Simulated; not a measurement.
## Charge state 0 of V_N-Pt_Al in AlN (P6_3mc)

Wanted: the geometry of V_N-Pt_Al at charge 0 in AlN (P6_3mc), and the states that it brings. We take a cell of 72 host atoms with 1 site emptied and Pt put on another atom's site.

Program: an electronic-structure code. Level of theory: plane-wave PAW DFT, r2SCAN; relaxation and single points of a defect supercell. Results are calculated unless marked as measured.

## (1) The starting structure

The cell holds 71 atoms: 35 Al, 35 N and 1 Pt. Its edges and angles: a = 9.320 Å, b = 9.320 Å, c = 9.956 Å, α = 90.0°, β = 90.0°, γ = 120.0°. It derives from AlN (space group P6_3mc). Nearest the centre at fractional (0.667, 0.500, 0.470): Pt57 at 0.94 Å, Al33 at 2.37 Å, N63 at 2.37 Å, Al26 at 2.39 Å, N66 at 2.39 Å, N58 at 2.39 Å, Al34 at 2.39 Å, N59 at 2.92 Å.

As a file:

```xyz
71
Lattice="9.3196 0.0000 0.0000 -4.6598 8.0710 0.0000 0.0000 0.0000 9.9565" Properties=species:S:1:pos:R:3 pbc="T T T"
Al    1.5533    0.8968    2.4852
Al    0.0000    1.7936    4.9743
N     1.5533    0.8968    4.3848
N     0.0000    1.7936    1.8957
Al    1.5533    0.8968    7.4634
Al    0.0000    1.7936    9.9525
N     1.5533    0.8968    9.3631
N     0.0000    1.7936    6.8739
Al    0.0000    3.5871    2.4852
Al   -1.5533    4.4839    4.9743
N     0.0000    3.5871    4.3848
N    -1.5533    4.4839    1.8957
Al    0.0000    3.5871    7.4634
Al   -1.5533    4.4839    9.9525
N     0.0000    3.5871    9.3631
N    -1.5533    4.4839    6.8739
Al   -1.5533    6.2774    2.4852
Al   -3.1065    7.1742    4.9743
N    -1.5533    6.2774    4.3848
N    -3.1065    7.1742    1.8957
Al   -1.5533    6.2774    7.4634
Al   -3.1065    7.1742    9.9525
N    -1.5533    6.2774    9.3631
N    -3.1065    7.1742    6.8739
Al    4.6598    0.8968    2.4852
Al    3.1065    1.7936    4.9743
N     4.6598    0.8968    4.3848
N     3.1065    1.7936    1.8957
Al    4.6598    0.8968    7.4634
Al    3.1065    1.7936    9.9525
N     4.6598    0.8968    9.3631
N     3.1065    1.7936    6.8739
Al    3.1065    3.5871    2.4852
Al    1.5533    4.4839    4.9743
N     1.5533    4.4839    1.8957
Al    3.1065    3.5871    7.4634
Al    1.5533    4.4839    9.9525
N     3.1065    3.5871    9.3631
N     1.5533    4.4839    6.8739
Al    1.5533    6.2774    2.4852
Al    0.0000    7.1742    4.9743
N     1.5533    6.2774    4.3848
N     0.0000    7.1742    1.8957
Al    1.5533    6.2774    7.4634
Al    0.0000    7.1742    9.9525
N     1.5533    6.2774    9.3631
N     0.0000    7.1742    6.8739
Al    7.7663    0.8968    2.4852
Al    6.2130    1.7936    4.9743
N     7.7663    0.8968    4.3848
N     6.2130    1.7936    1.8957
Al    7.7663    0.8968    7.4634
Al    6.2130    1.7936    9.9525
N     7.7663    0.8968    9.3631
N     6.2130    1.7936    6.8739
Al    6.2130    3.5871    2.4852
Pt    4.6598    4.4839    4.9743
N     6.2130    3.5871    4.3848
N     4.6598    4.4839    1.8957
Al    6.2130    3.5871    7.4634
Al    4.6598    4.4839    9.9525
N     6.2130    3.5871    9.3631
N     4.6598    4.4839    6.8739
Al    4.6598    6.2774    2.4852
Al    3.1065    7.1742    4.9743
N     4.6598    6.2774    4.3848
N     3.1065    7.1742    1.8957
Al    4.6598    6.2774    7.4634
Al    3.1065    7.1742    9.9525
N     4.6598    6.2774    9.3631
N     3.1065    7.1742    6.8739
```

Known beforehand: the electronic dielectric constant, (4.49, 4.49, 4.72), and the static one, (8.15, 8.15, 9.65), computed on the host (DFPT, PBEsol, on the r2SCAN cell), and a cell off the functional's own equilibrium shifts the ionic part.

The cell's shortest repeat is 9.3 Å.

## (2) Relaxation, r2SCAN

Random displacements of about 0.05 Å break the site symmetry at the start, so that the relaxation can reach a distorted minimum if there is one. Forces are taken at one point at (¼, ¼, ¼).

File q0.relax/input.yaml:

```yaml
crystal:
  lattice:
    - [9.31956554, 9.0e-08, 0.0]
    - [-4.65978284, 8.07098046, 0.0]
    - [0.0, 0.0, 9.95647772]
  atoms:
    - { symbol: Al, position: [0.22222222, 0.11111111, 0.24960167] }
    - { symbol: Al, position: [0.11111111, 0.22222222, 0.49960167] }
    - { symbol: "N", position: [0.22222222, 0.11111111, 0.44039833] }
    - { symbol: "N", position: [0.11111111, 0.22222222, 0.19039833] }
    - { symbol: Al, position: [0.22222222, 0.11111111, 0.74960167] }
    - { symbol: Al, position: [0.11111111, 0.22222222, 0.99960167] }
    - { symbol: "N", position: [0.22222222, 0.11111111, 0.94039833] }
    - { symbol: "N", position: [0.11111111, 0.22222222, 0.69039833] }
    - { symbol: Al, position: [0.22222222, 0.44444444, 0.24960167] }
    - { symbol: Al, position: [0.11111111, 0.55555556, 0.49960167] }
    - { symbol: "N", position: [0.22222222, 0.44444444, 0.44039833] }
    - { symbol: "N", position: [0.11111111, 0.55555556, 0.19039833] }
    - { symbol: Al, position: [0.22222222, 0.44444444, 0.74960167] }
    - { symbol: Al, position: [0.11111111, 0.55555556, 0.99960167] }
    - { symbol: "N", position: [0.22222222, 0.44444444, 0.94039833] }
    - { symbol: "N", position: [0.11111111, 0.55555556, 0.69039833] }
    - { symbol: Al, position: [0.22222222, 0.77777778, 0.24960167] }
    - { symbol: Al, position: [0.11111111, 0.88888889, 0.49960167] }
    - { symbol: "N", position: [0.22222222, 0.77777778, 0.44039833] }
    - { symbol: "N", position: [0.11111111, 0.88888889, 0.19039833] }
    - { symbol: Al, position: [0.22222222, 0.77777778, 0.74960167] }
    - { symbol: Al, position: [0.11111111, 0.88888889, 0.99960167] }
    - { symbol: "N", position: [0.22222222, 0.77777778, 0.94039833] }
    - { symbol: "N", position: [0.11111111, 0.88888889, 0.69039833] }
    - { symbol: Al, position: [0.55555556, 0.11111111, 0.24960167] }
    - { symbol: Al, position: [0.44444444, 0.22222222, 0.49960167] }
    - { symbol: "N", position: [0.55555556, 0.11111111, 0.44039833] }
    - { symbol: "N", position: [0.44444444, 0.22222222, 0.19039833] }
    - { symbol: Al, position: [0.55555556, 0.11111111, 0.74960167] }
    - { symbol: Al, position: [0.44444444, 0.22222222, 0.99960167] }
    - { symbol: "N", position: [0.55555556, 0.11111111, 0.94039833] }
    - { symbol: "N", position: [0.44444444, 0.22222222, 0.69039833] }
    - { symbol: Al, position: [0.55555556, 0.44444444, 0.24960167] }
    - { symbol: Al, position: [0.44444444, 0.55555556, 0.49960167] }
    - { symbol: "N", position: [0.44444444, 0.55555556, 0.19039833] }
    - { symbol: Al, position: [0.55555556, 0.44444444, 0.74960167] }
    - { symbol: Al, position: [0.44444444, 0.55555556, 0.99960167] }
    - { symbol: "N", position: [0.55555556, 0.44444444, 0.94039833] }
    - { symbol: "N", position: [0.44444444, 0.55555556, 0.69039833] }
    - { symbol: Al, position: [0.55555556, 0.77777778, 0.24960167] }
    - { symbol: Al, position: [0.44444444, 0.88888889, 0.49960167] }
    - { symbol: "N", position: [0.55555556, 0.77777778, 0.44039833] }
    - { symbol: "N", position: [0.44444444, 0.88888889, 0.19039833] }
    - { symbol: Al, position: [0.55555556, 0.77777778, 0.74960167] }
    - { symbol: Al, position: [0.44444444, 0.88888889, 0.99960167] }
    - { symbol: "N", position: [0.55555556, 0.77777778, 0.94039833] }
    - { symbol: "N", position: [0.44444444, 0.88888889, 0.69039833] }
    - { symbol: Al, position: [0.88888889, 0.11111111, 0.24960167] }
    - { symbol: Al, position: [0.77777778, 0.22222222, 0.49960167] }
    - { symbol: "N", position: [0.88888889, 0.11111111, 0.44039833] }
    - { symbol: "N", position: [0.77777778, 0.22222222, 0.19039833] }
    - { symbol: Al, position: [0.88888889, 0.11111111, 0.74960167] }
    - { symbol: Al, position: [0.77777778, 0.22222222, 0.99960167] }
    - { symbol: "N", position: [0.88888889, 0.11111111, 0.94039833] }
    - { symbol: "N", position: [0.77777778, 0.22222222, 0.69039833] }
    - { symbol: Al, position: [0.88888889, 0.44444444, 0.24960167] }
    - { symbol: Pt, position: [0.77777778, 0.55555556, 0.49960167] }
    - { symbol: "N", position: [0.88888889, 0.44444444, 0.44039833] }
    - { symbol: "N", position: [0.77777778, 0.55555556, 0.19039833] }
    - { symbol: Al, position: [0.88888889, 0.44444444, 0.74960167] }
    - { symbol: Al, position: [0.77777778, 0.55555556, 0.99960167] }
    - { symbol: "N", position: [0.88888889, 0.44444444, 0.94039833] }
    - { symbol: "N", position: [0.77777778, 0.55555556, 0.69039833] }
    - { symbol: Al, position: [0.88888889, 0.77777778, 0.24960167] }
    - { symbol: Al, position: [0.77777778, 0.88888889, 0.49960167] }
    - { symbol: "N", position: [0.88888889, 0.77777778, 0.44039833] }
    - { symbol: "N", position: [0.77777778, 0.88888889, 0.19039833] }
    - { symbol: Al, position: [0.88888889, 0.77777778, 0.74960167] }
    - { symbol: Al, position: [0.77777778, 0.88888889, 0.99960167] }
    - { symbol: "N", position: [0.88888889, 0.77777778, 0.94039833] }
    - { symbol: "N", position: [0.77777778, 0.88888889, 0.69039833] }
  host:
    repeats: [3, 3, 2]
    atoms:
      - { symbol: Al, position: [0.66666667, 0.33333333, 0.49920333] }
      - { symbol: Al, position: [0.33333333, 0.66666667, 0.99920333] }
      - { symbol: "N", position: [0.66666667, 0.33333333, 0.88079667] }
      - { symbol: "N", position: [0.33333333, 0.66666667, 0.38079667] }
basis:
  ecutwfc: 500
  xc_grid: 2
hamiltonian:
  xc: r2scan
  pseudopotentials: { kind: paw, paw: { folder: soft_1 } }
kpoints:
  mp_grid: { grid: [1, 1, 1], shift: [0.25, 0.25, 0.25] }
scf:
  occupations: { method: fixed }
  max_iter: 60
output:
  forces: true
  charged_corrections:
    epsilon: [4.49, 4.49, 4.72]
    static_epsilon: [8.15, 8.15, 9.65]
    defect_position: [0.666667, 0.5, 0.47]
relax:
  f_tol: 0.02
  max_steps: 80
  random_displacement: { amplitude: 0.05, seed: 6481 }
checkpoint:
  write: "../q0.relax.run"
  compress: false
  write_wavefunctions: true
  write_every: 100000
```

Run with:

```sh
> dft run input.yaml --threads 4 --pin off --max-ram 15073MiB --backend cpu --events-out ev --progress --plain --runs-dir out
```

Numbers of over 12 decimals in the logs are rounded to 6 here.

The program printed:

```text
[... repeated set-up lines and file paths are left out, and long positions are rounded to six places ...]
Engine: dft, aarch64-unknown-linux-gnu
Pseudopotentials: kind: paw
Pseudopotential: Al, paw, valence charge 3, recommended cutoff 500 eV (meta_gga), soft_1/Al.paw
Pseudopotential: N, paw, valence charge 5, recommended cutoff 500 eV (meta_gga), soft_1/N.paw
Pseudopotential: Pt, paw, valence charge 18, recommended cutoff 500 eV (meta_gga), soft_1/Pt.paw
Functional definition: r2SCAN
  parameter k0 = 0.174
  parameter k1 = 0.065
  parameter a1 = 4.9479
  exchange = r2scan_x(k0 = k0, k1 = k1, a1 = a1)
  correlation = r2scan_c
Crystal: 71 atoms, lattice volume = 748.907 Å³
Basis set: ecut = 500 eV, 18913 PW (Γ), exchange–correlation on 144×144×150 points (8 copies of the dense FFT grid, shifted against one another)
Bands: 220, of which v1, the nominal top of the filled ones, is band 149 counted from 1 (148 counted from 0)
Symmetry: 1 space group operations
k-points: 1
Non-local potential: Al, projectors of the file, l = 0: 2, l = 1: 2, l = 2: 1
Non-local potential: N, projectors of the file, l = 0: 2, l = 1: 2, l = 2: 1
Non-local potential: Pt, projectors of the file, l = 0: 3, l = 1: 2, l = 2: 2, l = 3: 1
PAW form: soft (Blöchl's): semilocal exchange-correlation on the pseudo side does not see the compensation charge
PAW frozen core: Al, regenerated for the run's functional (the file was generated under x = pbe(κ = 0.804, μ = 0.219515), c = pbe(β = 0.066725))
PAW frozen core: N, regenerated for the run's functional (the file was generated under x = pbe(κ = 0.804, μ = 0.219515), c = pbe(β = 0.066725))
PAW frozen core: Pt, regenerated for the run's functional (the file was generated under x = pbe(κ = 0.804, μ = 0.219515), c = pbe(β = 0.066725))
PAW one-centre angular grid: Al, 302 points (default); XC on 160 Gauss nodes
PAW one-centre angular grid: N, 302 points (default); XC on 160 Gauss nodes
PAW one-centre angular grid: Pt, 590 points (default); XC on 160 Gauss nodes
Initial density: superposition of atomic densities (chi_scale 0.1, normalization cell, long waves kept (reshape's long-wave potential 0.24 eV rms))
Initial wavefunctions: pseudopotential atomic-orbital guess
Functional: x = r2scan, c = r2scan; τ floored in thin density (d = 2e-4 eV/Å³)
SCF iter   1: F=—  HF=-45060.382628 eV  |F-HF|=—  |Δ(HF+E_count)|=         —  Δρ=1.33e-1  dr2=1.61e2  dr2_τ=1.90e1  ethr=3.10e-3  ⟨swp⟩=6.0  Hψ=826  notcnv=0  defer=67
preconditioner: auto → Resta (q_TF=auto, 2.340 Å⁻¹)  ε∞=3.4  [insulator: Δε(μ)=0.111 eV  Ē_g=14.895 eV  n_scr=162 (ndim 8)  ℏωp=23.1 eV  f_vac=0.000  ε∞_Penn≈3.4]
SCF iter   2: F=—  HF=-45021.982354 eV  |F-HF|=—  |Δ(HF+E_count)|=    3.84e1  Δρ=4.73e-2  dr2=1.17e1  dr2_τ=3.95e0  ethr=3.10e-3  ⟨swp⟩=4.0  Hψ=529  notcnv=0  defer=67
SCF iter   3: F=—  HF=-45025.401935 eV  |F-HF|=—  |Δ(HF+E_count)|=    3.42e0  Δρ=2.53e-2  dr2=3.37e0  dr2_τ=3.00e-1  ethr=3.10e-3  ⟨swp⟩=3.0  Hψ=380  notcnv=0  defer=67
SCF iter   4: F=—  HF=-45026.035844 eV  |F-HF|=—  |Δ(HF+E_count)|=   6.34e-1  Δρ=1.63e-2  dr2=2.33e0  dr2_τ=4.08e-1  ethr=1.13e-3  ⟨swp⟩=3.0  Hψ=382  notcnv=0  defer=68
SCF iter   5: F=—  HF=-45025.680098 eV  |F-HF|=—  |Δ(HF+E_count)|=   3.56e-1  Δρ=2.67e-3  dr2=4.03e-2  dr2_τ=6.71e-3  ethr=7.83e-4  ⟨swp⟩=3.0  Hψ=380  notcnv=0  defer=68
SCF iter   6: F=—  HF=-45025.678180 eV  |F-HF|=—  |Δ(HF+E_count)|=   1.92e-3  Δρ=1.55e-3  dr2=1.08e-2  dr2_τ=1.19e-3  ethr=1.35e-5  ⟨swp⟩=3.0  Hψ=296  notcnv=0  defer=69
SCF iter   7: F=—  HF=-45025.680249 eV  |F-HF|=—  |Δ(HF+E_count)|=   2.07e-3  Δρ=2.03e-3  dr2=1.79e-2  dr2_τ=2.00e-3  ethr=3.63e-6  ⟨swp⟩=2.0  Hψ=304  notcnv=0  defer=69
SCF iter   8: F=—  HF=-45025.679110 eV  |F-HF|=—  |Δ(HF+E_count)|=   1.14e-3  Δρ=6.23e-4  dr2=1.72e-3  dr2_τ=7.90e-5  ethr=3.63e-6  ⟨swp⟩=2.0  Hψ=159  notcnv=0  defer=69
SCF iter   9: F=—  HF=-45025.678488 eV  |F-HF|=—  |Δ(HF+E_count)|=   6.22e-4  Δρ=1.15e-4  dr2=7.72e-5  dr2_τ=5.59e-6  ethr=5.76e-7  ⟨swp⟩=2.0  Hψ=221  notcnv=0  defer=67
SCF iter  10: F=—  HF=-45025.678486 eV  |F-HF|=—  |Δ(HF+E_count)|=   1.68e-6  Δρ=7.33e-5  dr2=2.53e-5  dr2_τ=3.12e-6  ethr=2.59e-8  ⟨swp⟩=2.0  Hψ=285  notcnv=0  defer=67
SCF iter  11: F=-45025.678483 eV  HF=-45025.678485 eV  |F-HF|=2.34e-6  |Δ(HF+E_count)|=   1.39e-6  Δρ=3.25e-5  dr2=4.90e-6  dr2_τ=1.95e-7  ethr=3.36e-9  ⟨swp⟩=4.0  Hψ=523  notcnv=0
SCF 1 converged in 11 iterations: F = -45025.678483 eV  dr2 = 4.90e-6
  greatest PAW one-centre occupation: 1.000 electrons in one spin orbital (limit 2), on the Pt atom at site 56 (counted from 0), in its partial waves of l = 0
relax step   1: F+E_penalty+E_count = -45025.67848267 eV  Δ(F+E_penalty+E_count) = +0.000e0 eV  max|allowed force component| = 4.899e0 eV/Å  Δτ_max = 0.0000 Å  (11 SCF iters, dr2 threshold 1.00e-5 eV, accepted)
[... the SCF cycles and remarks between the steps are left out from here to the last step ...]
relax step   2: F+E_penalty+E_count = -45028.42486817 eV  Δ(F+E_penalty+E_count) = -2.746e0 eV  max|allowed force component| = 2.026e0 eV/Å  Δτ_max = 0.1675 Å  (7 SCF iters, dr2 threshold 1.00e-4 eV, accepted)
relax step   3: F+E_penalty+E_count = -45029.60892138 eV  Δ(F+E_penalty+E_count) = -1.184e0 eV  max|allowed force component| = 1.650e0 eV/Å  Δτ_max = 0.1930 Å  (7 SCF iters, dr2 threshold 1.00e-4 eV, accepted)
relax step   4: F+E_penalty+E_count = -45030.04496841 eV  Δ(F+E_penalty+E_count) = -4.360e-1 eV  max|allowed force component| = 7.123e-1 eV/Å  Δτ_max = 0.2000 Å  (7 SCF iters, dr2 threshold 1.00e-4 eV, accepted)
relax step   5: F+E_penalty+E_count = -45030.24543435 eV  Δ(F+E_penalty+E_count) = -2.005e-1 eV  max|allowed force component| = 8.917e-1 eV/Å  Δτ_max = 0.1956 Å  (7 SCF iters, dr2 threshold 9.45e-5 eV, accepted)
relax step   6: F+E_penalty+E_count = -45030.22276320 eV  Δ(F+E_penalty+E_count) = +2.267e-2 eV  max|allowed force component| = 7.279e-1 eV/Å  Δτ_max = 0.2000 Å  (7 SCF iters, dr2 threshold 1.00e-4 eV, rejected (line search))
relax step   7: F+E_penalty+E_count = -45030.32796744 eV  Δ(F+E_penalty+E_count) = -8.253e-2 eV  max|allowed force component| = 5.023e-1 eV/Å  Δτ_max = 0.1000 Å  (9 SCF iters, accepted)
relax step   8: F+E_penalty+E_count = -45030.34867694 eV  Δ(F+E_penalty+E_count) = -2.071e-2 eV  max|allowed force component| = 1.253e-1 eV/Å  Δτ_max = 0.0335 Å  (5 SCF iters, dr2 threshold 8.01e-5 eV, accepted)
relax step   9: F+E_penalty+E_count = -45030.35019103 eV  Δ(F+E_penalty+E_count) = -1.514e-3 eV  max|allowed force component| = 2.617e-2 eV/Å  Δτ_max = 0.0126 Å  (6 SCF iters, dr2 threshold 9.82e-7 eV, accepted)
SCF iter   1: F=—  HF=-45030.350676 eV  |F-HF|=—  |Δ(HF+E_count)|=         —  Δρ=1.88e-4  dr2=1.89e-4  dr2_τ=1.17e-3  ethr=7.46e-7  ⟨swp⟩=4.0  Hψ=421  notcnv=0  defer=69
SCF iter   2: F=—  HF=-45030.350948 eV  |F-HF|=—  |Δ(HF+E_count)|=   2.72e-4  Δρ=9.94e-5  dr2=4.76e-5  dr2_τ=3.58e-6  ethr=6.34e-8  ⟨swp⟩=2.0  Hψ=377  notcnv=0  defer=65
SCF iter   3: F=—  HF=-45030.350372 eV  |F-HF|=—  |Δ(HF+E_count)|=   5.76e-4  Δρ=4.21e-5  dr2=1.67e-5  dr2_τ=3.12e-6  ethr=1.60e-8  ⟨swp⟩=2.0  Hψ=304  notcnv=0  defer=65
SCF iter   4: F=—  HF=-45030.350370 eV  |F-HF|=—  |Δ(HF+E_count)|=   1.87e-6  Δρ=1.34e-5  dr2=1.33e-6  dr2_τ=3.27e-7  ethr=5.62e-9  ⟨swp⟩=2.0  Hψ=303  notcnv=0  defer=65
SCF iter   5: F=—  HF=-45030.350370 eV  |F-HF|=—  |Δ(HF+E_count)|=   1.78e-8  Δρ=5.97e-6  dr2=2.15e-7  dr2_τ=2.80e-8  ethr=4.46e-10  ⟨swp⟩=2.0  Hψ=303  notcnv=0  defer=65
SCF iter   6: F=-45030.350370 eV  HF=-45030.350370 eV  |F-HF|=1.24e-8  |Δ(HF+E_count)|=   2.75e-8  Δρ=2.32e-6  dr2=3.92e-8  dr2_τ=5.76e-9  ethr=3.36e-11  ⟨swp⟩=4.0  Hψ=524  notcnv=0
SCF 10 converged in 6 iterations: F = -45030.350370 eV  dr2 = 3.92e-8
relax step  10: F+E_penalty+E_count = -45030.35037024 eV  Δ(F+E_penalty+E_count) = -1.792e-4 eV  max|allowed force component| = 7.161e-3 eV/Å  Δτ_max = 0.0031 Å  (6 SCF iters, accepted)
NSCF: frozen V_eff on 1 k-points
the band table was solved once a step of the walk had ended and its energy, with any forces and stress, was formed, with the checks that follow a solve (1197 applications of the Hamiltonian). They found nothing against the state; [...]
iter 1 solved again at ethr=1.30e-11 eV; its pass at ethr=3.10e-3 eV (dr2=3.88e-8 eV) is discarded
SCF iter   1: F=—  HF=-45030.350370 eV  |F-HF|=—  |Δ(HF+E_count)|=         —  Δρ=2.32e-6  dr2=3.92e-8  dr2_τ=5.75e-9  ethr=1.30e-11  ⟨swp⟩=1.0  Hψ=610  notcnv=0
SCF iter   2: F=-45030.350370 eV  HF=-45030.350370 eV  |F-HF|=1.19e-9  |Δ(HF+E_count)|=  6.04e-10  Δρ=1.19e-6  dr2=9.26e-9  dr2_τ=1.41e-9  ethr=1.30e-11  ⟨swp⟩=3.0  Hψ=521  notcnv=0
SCF 11 converged in 2 iterations: F = -45030.350370 eV  dr2 = 9.26e-9
NSCF: frozen V_eff on 1 k-points
the band table was solved once a step of the walk had ended and its energy, with any forces and stress, was formed, with the checks that follow a solve (776 applications of the Hamiltonian). They found nothing against the state; [...]
SCF converged after 2 iterations
Free energy (F): -45030.350370 eV
Harris-Foulkes:  -45030.350370 eV  (|F-HF|=1.19e-9)
Internal energy: -45030.350370 eV  (E = F + TS)
E sigma→0 (E₀):  -45030.350370 eV
Fermi energy:    8.192535 eV
--- Per-component energies (eV) ---
  E_band       = 54.546166
  E_kinetic    = 6109.387414
  E_local      = -10491.605072  (includes V_loc(G=0)·N_el)
  E_nonlocal   = 1732.533321
  E_hartree    = 4038.377253
  E_xc         = -3587.595380
  E_vxc        = -4421.861796  (∫ρ·V_xc dr)
  E_paw        = -30682.737785  (= ΣΔE_a)
  E_vpaw       = -1190.541440  (= ΣTr[D̂ρ^β])
  E_aug_tail   = 0.001066  (compensation charges beyond the density's cutoff)
  E_vtau       = 239.879870  (kinetic-family band-sum trace: ∫τ·v_τ [+ j·A + Jᵃ·Aᵃ] dr)
  E_ewald      = -12145.341020
  E_core_change = -3.370168  (= ΣΔE_core)
  E_smearing   = -0.000000  (= −TS)
  E_closure    = -0.000000  (closes the sum)
  Σ components = -45030.350370   (vs F -45030.350370, Δ=0.00e0)
--- Forces (eV/Å), atoms counted from 1 ---
  atom   1  Al    -0.00007301    -0.00087436    -0.00053838
  atom   2  Al    -0.00200492    -0.00036733     0.00137639
  [... 23 atoms left out ...]
  atom  26  Al     0.00225136    -0.00023353    -0.00061004
  [... 6 atoms left out ...]
  atom  33  Al     0.00007842    -0.00089358    -0.00668031
  atom  34  Al     0.00319897     0.00112107    -0.00161662
  [... 1 atom left out ...]
  atom  36  Al     0.00237927     0.00046471    -0.00199490
  [... 20 atoms left out ...]
  atom  57  Pt    -0.00078622     0.00271665     0.00464250
  atom  58  N      0.00009392     0.00139384    -0.00246779
  atom  59  N      0.00100114     0.00101844    -0.00124234
  [... 3 atoms left out ...]
  atom  63  N      0.00029378     0.00022312     0.00204835
  atom  64  Al     0.00096213    -0.00169260     0.00048480
  [... 1 atom left out ...]
  atom  66  N      0.00026114    -0.00227826    -0.00170382
  [... 5 atoms left out ...]
  max |Σ_I F_I| component: 3.55e-2 eV/Å
--- Band table (eV) ---
  k-point 0: bands = ["-91.9125", "-45.8337", "-45.4033", "-45.0586", [... 212 left out ...] "17.9542", "18.0040", "18.0722", "18.1206"]
--- Relaxed structure (10 steps of the walk, 9 accepted, 0 SCFs on fresh bases) ---
  F+E_penalty+E_count = -45030.35037024 eV   max|allowed force component| = 7.161e-3 eV/Å
  atoms:
    - { symbol: Al, position: [0.223009, 0.110581, 0.252815] }
    - { symbol: Al, position: [0.118260, 0.225480, 0.499977] }
    [... 23 atoms left out ...]
    - { symbol: Al, position: [0.461540, 0.228663, 0.503639] }
    [... 6 atoms left out ...]
    - { symbol: Al, position: [0.548304, 0.441251, 0.239258] }
    - { symbol: Al, position: [0.461498, 0.566003, 0.503637] }
    [... 1 atom left out ...]
    - { symbol: Al, position: [0.548956, 0.440868, 0.750312] }
    [... 20 atoms left out ...]
    - { symbol: Pt, position: [0.708992, 0.518862, 0.466973] }
    - { symbol: N, position: [0.902937, 0.438423, 0.440591] }
    - { symbol: N, position: [0.776326, 0.554454, 0.206226] }
    [... 3 atoms left out ...]
    - { symbol: N, position: [0.764494, 0.547732, 0.682929] }
    - { symbol: Al, position: [0.893234, 0.785125, 0.256003] }
    [... 1 atom left out ...]
    - { symbol: N, position: [0.902969, 0.799980, 0.439554] }
    [... 5 atoms left out ...]
```

Wall time 2.1 min (4 threads of Arm Neoverse V2, shared host); peak memory 1.7 GiB; 8 min of CPU time.

[end of part 1 of 2]

[Logs are printed without paths, hosts, clocks, repeated set-up lines and the standing remarks that a program may print on its own settings, such as how far it seeks lower states.]

[Hosts, paths, dates, database ids (printed as entryN), source tags and the programs' standing remarks are cut or masked in the printed files.]

[A defect's name tells the site on which it was built; relaxed atoms can leave that site.]

[For some hosts the program warned that the k-mesh of the response run may be too coarse for force constants and the static dielectric constant; such warnings are not shown here.]
